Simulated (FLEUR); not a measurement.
# HfCo: cost and accuracy of the functional, part 2 of 4

How far do the magnetic results of HfCo hang on the functional?

FLEUR MaX-R8.1; several functionals; all-electron FLAPW, Dirac cores, scalar-relativistic bands.

So far, largest spin moment in the muffin-tin sphere (μB): step 4 (rung 2 (PBE), start ferro +) 1.07.

**5. Set 2 (PBE), start antiferro q=(0,1/2,1/2) +-**

Level of this step: PBE; all-electron FLAPW, Dirac cores, scalar-relativistic bands (FLEUR).

The k list default-1 (kpts.xml, not shown) is a Γ-centred 8×4×8 mesh.

inp.xml

```
<?xml version="1.0" encoding="UTF-8" standalone="no"?>
<fleurInput fleurInputVersion="0.39">
   <comment>
      HfCo
   </comment>
   <calculationSetup>
      <cutoffs Kmax="3.6" Gmax="10.8" GmaxXC="10.8" numbands="0"/>
      <scfLoop itmax="90" minDistance="0.00002" maxIterBroyd="15" imix="Anderson" alpha="0.05" precondParam="0.0" spinf="2.0" sdNocoIR="T"/>
      <coreElectrons ctail="T" frcor="F" kcrel="0" coretail_lmax="0"/>
      <xcFunctional name="pbe" relativisticCorrections="F"/>
      <magnetism jspins="2"/>
      <soc l_soc="F" theta="0.0" phi="0.0" spav="F"/>
      <expertModes spex="0" secvar="F"/>
      <geometryOptimization l_f="F" forcealpha="1.0" forcemix="BFGS" epsdisp="0.00001" epsforce="0.00001"/>
      <ldaU l_linMix="F" mixParam="0.05" spinf="1.0"/>
   </calculationSetup>
   <cell>
      <bzIntegration valenceElectrons="86.0" mode="hist" fermiSmearingEnergy="0.00183747">
         <kPointListSelection listName="default-1"/>
         <xi:include xmlns:xi="http://www.w3.org/2001/XInclude" href="kpts.xml"> </xi:include>
      </bzIntegration>
      <xi:include xmlns:xi="http://www.w3.org/2001/XInclude" href="sym.xml"> </xi:include>
      <bulkLattice scale="1.0">
         <bravaisMatrix>
            <row-1>    5.9790934582343995     0.0000000000000000     0.0000000000000000</row-1>
            <row-2>    0.0000000000000000    11.9581869164687991     0.0000000000000000</row-2>
            <row-3>    0.0000000000000000     5.9790934582343995     5.9790934582343995</row-3>
         </bravaisMatrix>
      </bulkLattice>
   </cell>
   <atomSpecies>
      <species name="Hafnium (Hf)" element="Hf" atomicNumber="72">
         <mtSphere radius="2.52" gridPoints="833" logIncrement="0.016"/>
         <atomicCutoffs lmax="10" lnonsphr="8"/>
         <electronConfig flipSpins="F">
            <coreConfig>(1s1/2) (2s1/2) (2p1/2) (2p3/2) (3s1/2) (3p1/2) (3p3/2) (4s1/2) (3d3/2) (3d5/2) (4p1/2) (4p3/2) (4d3/2) (4d5/2)</coreConfig>
            <valenceConfig>(5s1/2) (5p1/2) (5p3/2) (6s1/2) (4f5/2) (4f7/2) (5d3/2) (5d5/2)</valenceConfig>
            <stateOccupation state="(5d3/2)" spinUp="0.400000" spinDown="0.400000"/>
            <stateOccupation state="(5d5/2)" spinUp="0.600000" spinDown="0.600000"/>
         </electronConfig>
         <energyParameters s="6" p="6" d="5" f="5"/>
         <lo type="SCLO" l="0" n="5" eDeriv="0"/>
         <lo type="SCLO" l="1" n="5" eDeriv="0"/>
         <lo type="SCLO" l="3" n="4" eDeriv="0"/>
      </species>
      <species name="Cobalt (Co2.000" element="Co" atomicNumber="27">
         <mtSphere radius="2.52" gridPoints="833" logIncrement="0.015"/>
         <atomicCutoffs lmax="10" lnonsphr="8"/>
         <electronConfig flipSpins="F">
            <coreConfig>(1s1/2) (2s1/2) (2p1/2) (2p3/2)</coreConfig>
            <valenceConfig>(3s1/2) (3p1/2) (3p3/2) (4s1/2) (3d3/2) (3d5/2)</valenceConfig>
            <stateOccupation state="(3d3/2)" spinUp="1.5" spinDown="1.3"/>
            <stateOccupation state="(3d5/2)" spinUp="3.0" spinDown="1.2"/>
         </electronConfig>
         <energyParameters s="4" p="4" d="3" f="4"/>
         <lo type="SCLO" l="0" n="3" eDeriv="0"/>
         <lo type="SCLO" l="1" n="3" eDeriv="0"/>
      </species>
      <species name="Cobalt (Co-2.000" element="Co" atomicNumber="27">
         <mtSphere radius="2.52" gridPoints="833" logIncrement="0.015"/>
         <atomicCutoffs lmax="10" lnonsphr="8"/>
         <electronConfig flipSpins="F">
            <coreConfig>(1s1/2) (2s1/2) (2p1/2) (2p3/2)</coreConfig>
            <valenceConfig>(3s1/2) (3p1/2) (3p3/2) (4s1/2) (3d3/2) (3d5/2)</valenceConfig>
            <stateOccupation state="(3d3/2)" spinUp="1.3" spinDown="1.5"/>
            <stateOccupation state="(3d5/2)" spinUp="1.2" spinDown="3.0"/>
         </electronConfig>
         <energyParameters s="4" p="4" d="3" f="4"/>
         <lo type="SCLO" l="0" n="3" eDeriv="0"/>
         <lo type="SCLO" l="1" n="3" eDeriv="0"/>
      </species>
   </atomSpecies>
   <atomGroups>
      <atomGroup species="Hafnium (Hf)">
         <relPos label="                   1">1.000/2.000 .0000000000 1.000/2.000</relPos>
         <relPos label="                   2">1.000/2.000 1.000/2.000 1.000/2.000</relPos>
         <force calculate="T" relaxXYZ="TTT"/>
      </atomGroup>
      <atomGroup species="Cobalt (Co2.000">
         <relPos label="                   3">.0000000000 .0000000000 .0000000000</relPos>
         <force calculate="T" relaxXYZ="TTT"/>
      </atomGroup>
      <atomGroup species="Cobalt (Co-2.000">
         <relPos label="                   4">.0000000000 1.000/2.000 .0000000000</relPos>
         <force calculate="T" relaxXYZ="TTT"/>
      </atomGroup>
   </atomGroups>
   <output dos="F" band="F" slice="F">
      <bandDOS minEnergy="-.5*Htr" maxEnergy="0.5*Htr" sigma="0.015" storeEVData="T"/>
      <plotting iplot="0" polar="F">
         <plot TwoD="T" vec1="  1.0  0.0  0.0" vec2="  0.0  1.0  0.0" vec3="  0.0  0.0  1.0" zero="  0.0  0.0  0.0" file="plot"/>
      </plotting>
      <moessbauerParams electricFieldGradient="F" isomerShift="F" coreHyperfine="F" valenceHyperfine="F"/>
   </output>
</fleurInput>
```

crystal.txt

```
HfCo
&input film=F cartesian=F /
3.16400000000  0.00000000000  0.00000000000
0.00000000000  6.32800000000  0.00000000000
0.00000000000  3.16400000000  3.16400000000
1.8897261246
1.0 1.0 1.0

4
72 0.50000000000  0.00000000000  0.50000000000
72 0.50000000000  0.50000000000  0.50000000000
27 0.00000000000  0.00000000000  0.00000000000 : 2.000
27 0.00000000000  0.50000000000  0.00000000000 : -2.000

&kpt div1=8 div2=4 div3=8 gamma=T /
```

On the command line:

```bash
OMP_NUM_THREADS=1 inpgen -f crystal.txt > inpgen.log  # inp.xml is then edited as shown
OMP_NUM_THREADS=1 mpirun -n 4 fleur_MPI > fleur.log
```

The program printed:

```text
[banner, memory and clock lines left out]
Welcome to FLEUR        (www.flapw.de)
      MaX-Release 8.1          (www.max-centre.eu)

 ========== k-point set info ==========
 Selected k-point list: default-1
 k-point list type: mesh
 0 x 0 x 0
 Number of k points: 68

 [... set-up left out ...]
 Iteration:     1   Distance:      28.94464116 me/bohr^3
 Iteration:     2   Distance:      22.31918028 me/bohr^3
 Iteration:     3   Distance:      16.89597767 me/bohr^3
 Iteration:     4   Distance:      13.67792370 me/bohr^3
 Iteration:     5   Distance:       6.32468400 me/bohr^3
[...]
<sumOfEigenvalues value="   -20055.4019047423">
               <coreElectrons value="-20013.9229315087"/>
               <valenceElectrons value="-41.4789732336"/>
            </sumOfEigenvalues>
         [... left out ...]
            <freeEnergy value="-32982.6757304015"/>
            <extrapolationTo0K value="-32982.6749264239"/>
         </totalEnergy>
         <densityConvergence units="me/bohr^3">
            <chargeDensity spin="1" distance="0.2126614799"/>
            <chargeDensity spin="2" distance="0.2128692056"/>
            <overallChargeDensity distance="0.0968823710"/>
            <spinDensity distance="0.4143551782"/>
         </densityConvergence>
      </iteration>
```

Wall time 4 min (4 MPI ranks of Intel Xeon 6975P-C (Granite Rapids), shared host); peak memory 0.45 GiB.

The run stopped without converging, so none of its numbers is a property of the system.

After 90 cycles the density distance stands at 0.41 me/bohr³, above the threshold of 2e-05.

**6. Set 3 (PBEsol), start ferro +**

The k list default-1 (kpts.xml, not shown) is a Γ-centred 8×8×8 mesh.

inp.xml, as its differences from that of step 5:

```diff
@@ -9,3 +9,3 @@
       <coreElectrons ctail="T" frcor="F" kcrel="0" coretail_lmax="0"/>
-      <xcFunctional name="pbe" relativisticCorrections="F"/>
+      <xcFunctional name="PBEs" relativisticCorrections="F"/>
       <magnetism jspins="2"/>
@@ -17,3 +17,3 @@
    <cell>
-      <bzIntegration valenceElectrons="86.0" mode="hist" fermiSmearingEnergy="0.00183747">
+      <bzIntegration valenceElectrons="43.0" mode="hist" fermiSmearingEnergy="0.00183747">
          <kPointListSelection listName="default-1"/>
@@ -25,4 +25,4 @@
             <row-1>    5.9790934582343995     0.0000000000000000     0.0000000000000000</row-1>
-            <row-2>    0.0000000000000000    11.9581869164687991     0.0000000000000000</row-2>
-            <row-3>    0.0000000000000000     5.9790934582343995     5.9790934582343995</row-3>
+            <row-2>    0.0000000000000000     5.9790934582343995     0.0000000000000000</row-2>
+            <row-3>    0.0000000000000000     0.0000000000000000     5.9790934582343995</row-3>
          </bravaisMatrix>
@@ -58,15 +58,2 @@
       </species>
-      <species name="Cobalt (Co-2.000" element="Co" atomicNumber="27">
-         <mtSphere radius="2.52" gridPoints="833" logIncrement="0.015"/>
-         <atomicCutoffs lmax="10" lnonsphr="8"/>
-         <electronConfig flipSpins="F">
-            <coreConfig>(1s1/2) (2s1/2) (2p1/2) (2p3/2)</coreConfig>
-            <valenceConfig>(3s1/2) (3p1/2) (3p3/2) (4s1/2) (3d3/2) (3d5/2)</valenceConfig>
-            <stateOccupation state="(3d3/2)" spinUp="1.3" spinDown="1.5"/>
-            <stateOccupation state="(3d5/2)" spinUp="1.2" spinDown="3.0"/>
-         </electronConfig>
-         <energyParameters s="4" p="4" d="3" f="4"/>
-         <lo type="SCLO" l="0" n="3" eDeriv="0"/>
-         <lo type="SCLO" l="1" n="3" eDeriv="0"/>
-      </species>
    </atomSpecies>
@@ -74,4 +61,3 @@
       <atomGroup species="Hafnium (Hf)">
-         <relPos label="                   1">1.000/2.000 .0000000000 1.000/2.000</relPos>
-         <relPos label="                   2">1.000/2.000 1.000/2.000 1.000/2.000</relPos>
+         <relPos label="                   1">1.000/2.000 1.000/2.000 1.000/2.000</relPos>
          <force calculate="T" relaxXYZ="TTT"/>
@@ -79,7 +65,3 @@
       <atomGroup species="Cobalt (Co2.000">
-         <relPos label="                   3">.0000000000 .0000000000 .0000000000</relPos>
-         <force calculate="T" relaxXYZ="TTT"/>
-      </atomGroup>
-      <atomGroup species="Cobalt (Co-2.000">
-         <relPos label="                   4">.0000000000 1.000/2.000 .0000000000</relPos>
+         <relPos label="                   2">.0000000000 .0000000000 .0000000000</relPos>
          <force calculate="T" relaxXYZ="TTT"/>
```

crystal.txt

```
HfCo
&input film=F cartesian=F /
3.16400000000  0.00000000000  0.00000000000
0.00000000000  3.16400000000  0.00000000000
0.00000000000  0.00000000000  3.16400000000
1.8897261246
1.0 1.0 1.0

2
72 0.50000000000  0.50000000000  0.50000000000
27 0.00000000000  0.00000000000  0.00000000000 : 2.000

&kpt div1=8 div2=8 div3=8 gamma=T /
```

The program printed:

```text
[banner, memory and clock lines left out]
Welcome to FLEUR        (www.flapw.de)
      MaX-Release 8.1          (www.max-centre.eu)

 ========== k-point set info ==========
 Selected k-point list: default-1
 k-point list type: mesh
 0 x 0 x 0
 Number of k points: 36

 [... set-up left out ...]
 Iteration:     1   Distance:      27.66887257 me/bohr^3
 Iteration:     2   Distance:      21.48526808 me/bohr^3
 Iteration:     3   Distance:      17.06858997 me/bohr^3
 Iteration:     4   Distance:      13.03521698 me/bohr^3
 Iteration:     5   Distance:       6.75715786 me/bohr^3
[...]
<sumOfEigenvalues value="   -10024.4111302376">
               <coreElectrons value="-10003.4771568835"/>
               <valenceElectrons value="-20.9339733541"/>
            </sumOfEigenvalues>
         [... left out ...]
            <freeEnergy value="-16485.5701832242"/>
            <extrapolationTo0K value="-16485.5699709828"/>
         </totalEnergy>
         <densityConvergence units="me/bohr^3">
            <chargeDensity spin="1" distance="0.0000059757"/>
            <chargeDensity spin="2" distance="0.0000068415"/>
            <overallChargeDensity distance="0.0000046879"/>
            <spinDensity distance="0.0000119605"/>
         </densityConvergence>
      </iteration>
```

Wall time 14 s (4 MPI ranks); peak memory 0.27 GiB.

Read from the output:

| Property | Result |
| --- | --- |
| free energy | -448595.2177 eV |
| program's band gap on this mesh (in a metal only a level spacing) | 0.03504 eV |
| magnetization | 0.8784 μB |
| final state | ferromagnetic, with opposed induced moments |
| largest moment | 0.9976 μB |

The largest moment moves by -0.07 μB from set 2, at 1.0 times its CPU time.

**7. Set 3 (PBEsol), start antiferro q=(0,1/2,1/2) +-**

The k list default-1 (kpts.xml, not shown) is a Γ-centred 8×4×8 mesh.

inp.xml, as its differences from that of step 6:

```diff
@@ -17,3 +17,3 @@
    <cell>
-      <bzIntegration valenceElectrons="43.0" mode="hist" fermiSmearingEnergy="0.00183747">
+      <bzIntegration valenceElectrons="86.0" mode="hist" fermiSmearingEnergy="0.00183747">
          <kPointListSelection listName="default-1"/>
@@ -25,4 +25,4 @@
             <row-1>    5.9790934582343995     0.0000000000000000     0.0000000000000000</row-1>
-            <row-2>    0.0000000000000000     5.9790934582343995     0.0000000000000000</row-2>
-            <row-3>    0.0000000000000000     0.0000000000000000     5.9790934582343995</row-3>
+            <row-2>    0.0000000000000000    11.9581869164687991     0.0000000000000000</row-2>
+            <row-3>    0.0000000000000000     5.9790934582343995     5.9790934582343995</row-3>
          </bravaisMatrix>
@@ -58,2 +58,15 @@
       </species>
+      <species name="Cobalt (Co-2.000" element="Co" atomicNumber="27">
+         <mtSphere radius="2.52" gridPoints="833" logIncrement="0.015"/>
+         <atomicCutoffs lmax="10" lnonsphr="8"/>
+         <electronConfig flipSpins="F">
+            <coreConfig>(1s1/2) (2s1/2) (2p1/2) (2p3/2)</coreConfig>
+            <valenceConfig>(3s1/2) (3p1/2) (3p3/2) (4s1/2) (3d3/2) (3d5/2)</valenceConfig>
+            <stateOccupation state="(3d3/2)" spinUp="1.3" spinDown="1.5"/>
+            <stateOccupation state="(3d5/2)" spinUp="1.2" spinDown="3.0"/>
+         </electronConfig>
+         <energyParameters s="4" p="4" d="3" f="4"/>
+         <lo type="SCLO" l="0" n="3" eDeriv="0"/>
+         <lo type="SCLO" l="1" n="3" eDeriv="0"/>
+      </species>
    </atomSpecies>
@@ -61,3 +74,4 @@
       <atomGroup species="Hafnium (Hf)">
-         <relPos label="                   1">1.000/2.000 1.000/2.000 1.000/2.000</relPos>
+         <relPos label="                   1">1.000/2.000 .0000000000 1.000/2.000</relPos>
+         <relPos label="                   2">1.000/2.000 1.000/2.000 1.000/2.000</relPos>
          <force calculate="T" relaxXYZ="TTT"/>
@@ -65,3 +79,7 @@
       <atomGroup species="Cobalt (Co2.000">
-         <relPos label="                   2">.0000000000 .0000000000 .0000000000</relPos>
+         <relPos label="                   3">.0000000000 .0000000000 .0000000000</relPos>
+         <force calculate="T" relaxXYZ="TTT"/>
+      </atomGroup>
+      <atomGroup species="Cobalt (Co-2.000">
+         <relPos label="                   4">.0000000000 1.000/2.000 .0000000000</relPos>
          <force calculate="T" relaxXYZ="TTT"/>
```

crystal.txt

```
HfCo
&input film=F cartesian=F /
3.16400000000  0.00000000000  0.00000000000
0.00000000000  6.32800000000  0.00000000000
0.00000000000  3.16400000000  3.16400000000
1.8897261246
1.0 1.0 1.0

4
72 0.50000000000  0.00000000000  0.50000000000
72 0.50000000000  0.50000000000  0.50000000000
27 0.00000000000  0.00000000000  0.00000000000 : 2.000
27 0.00000000000  0.50000000000  0.00000000000 : -2.000

&kpt div1=8 div2=4 div3=8 gamma=T /
```

The program printed:

```text
[banner, memory and clock lines left out]
Welcome to FLEUR        (www.flapw.de)
      MaX-Release 8.1          (www.max-centre.eu)

 ========== k-point set info ==========
 Selected k-point list: default-1
 k-point list type: mesh
 0 x 0 x 0
 Number of k points: 68

 [... set-up left out ...]
 Iteration:     1   Distance:      28.70349766 me/bohr^3
 Iteration:     2   Distance:      22.20352334 me/bohr^3
 Iteration:     3   Distance:      17.13243938 me/bohr^3
 Iteration:     4   Distance:      13.04429609 me/bohr^3
 Iteration:     5   Distance:       6.25859668 me/bohr^3
[...]
<sumOfEigenvalues value="   -20048.8783912926">
               <coreElectrons value="-20007.0906390545"/>
               <valenceElectrons value="-41.7877522381"/>
            </sumOfEigenvalues>
         [... left out ...]
            <freeEnergy value="-32971.1393601122"/>
            <extrapolationTo0K value="-32971.1386514520"/>
         </totalEnergy>
         <densityConvergence units="me/bohr^3">
            <chargeDensity spin="1" distance="0.0000032528"/>
            <chargeDensity spin="2" distance="0.0000031531"/>
            <overallChargeDensity distance="0.0000042804"/>
            <spinDensity distance="0.0000047670"/>
         </densityConvergence>
      </iteration>
```

Run time: 2.5 min. Hardware: 4 MPI ranks; peak memory 0.45 GiB; 9.9 min of CPU time.

Numbers from this step:

```yaml
free_energy: -897190.4081 eV
program_s_band_gap_on_this_mesh_in_a_metal_only_a_level_spacing: 2.17e-7 eV
final_state: non-magnetic
```

This start lies +13.7 meV a seeded atom from the first; its moments have collapsed.

(Part 2 of 4 ends here.)

[Logs and program files are shortened in this print: banners, set-up blocks, solver, clock and traceback lines can be left out without a mark of their own.]

[Logs are printed without paths, hosts, clocks, repeated set-up lines and the standing remarks that a program may print on its own settings, such as how far it seeks lower states.]

[Hosts, paths, dates, database ids (printed as entryN), source tags and the programs' standing remarks are cut or masked in the printed files.]

[Where a cell is said to come from a database of computed structures, the database is the Materials Project.]
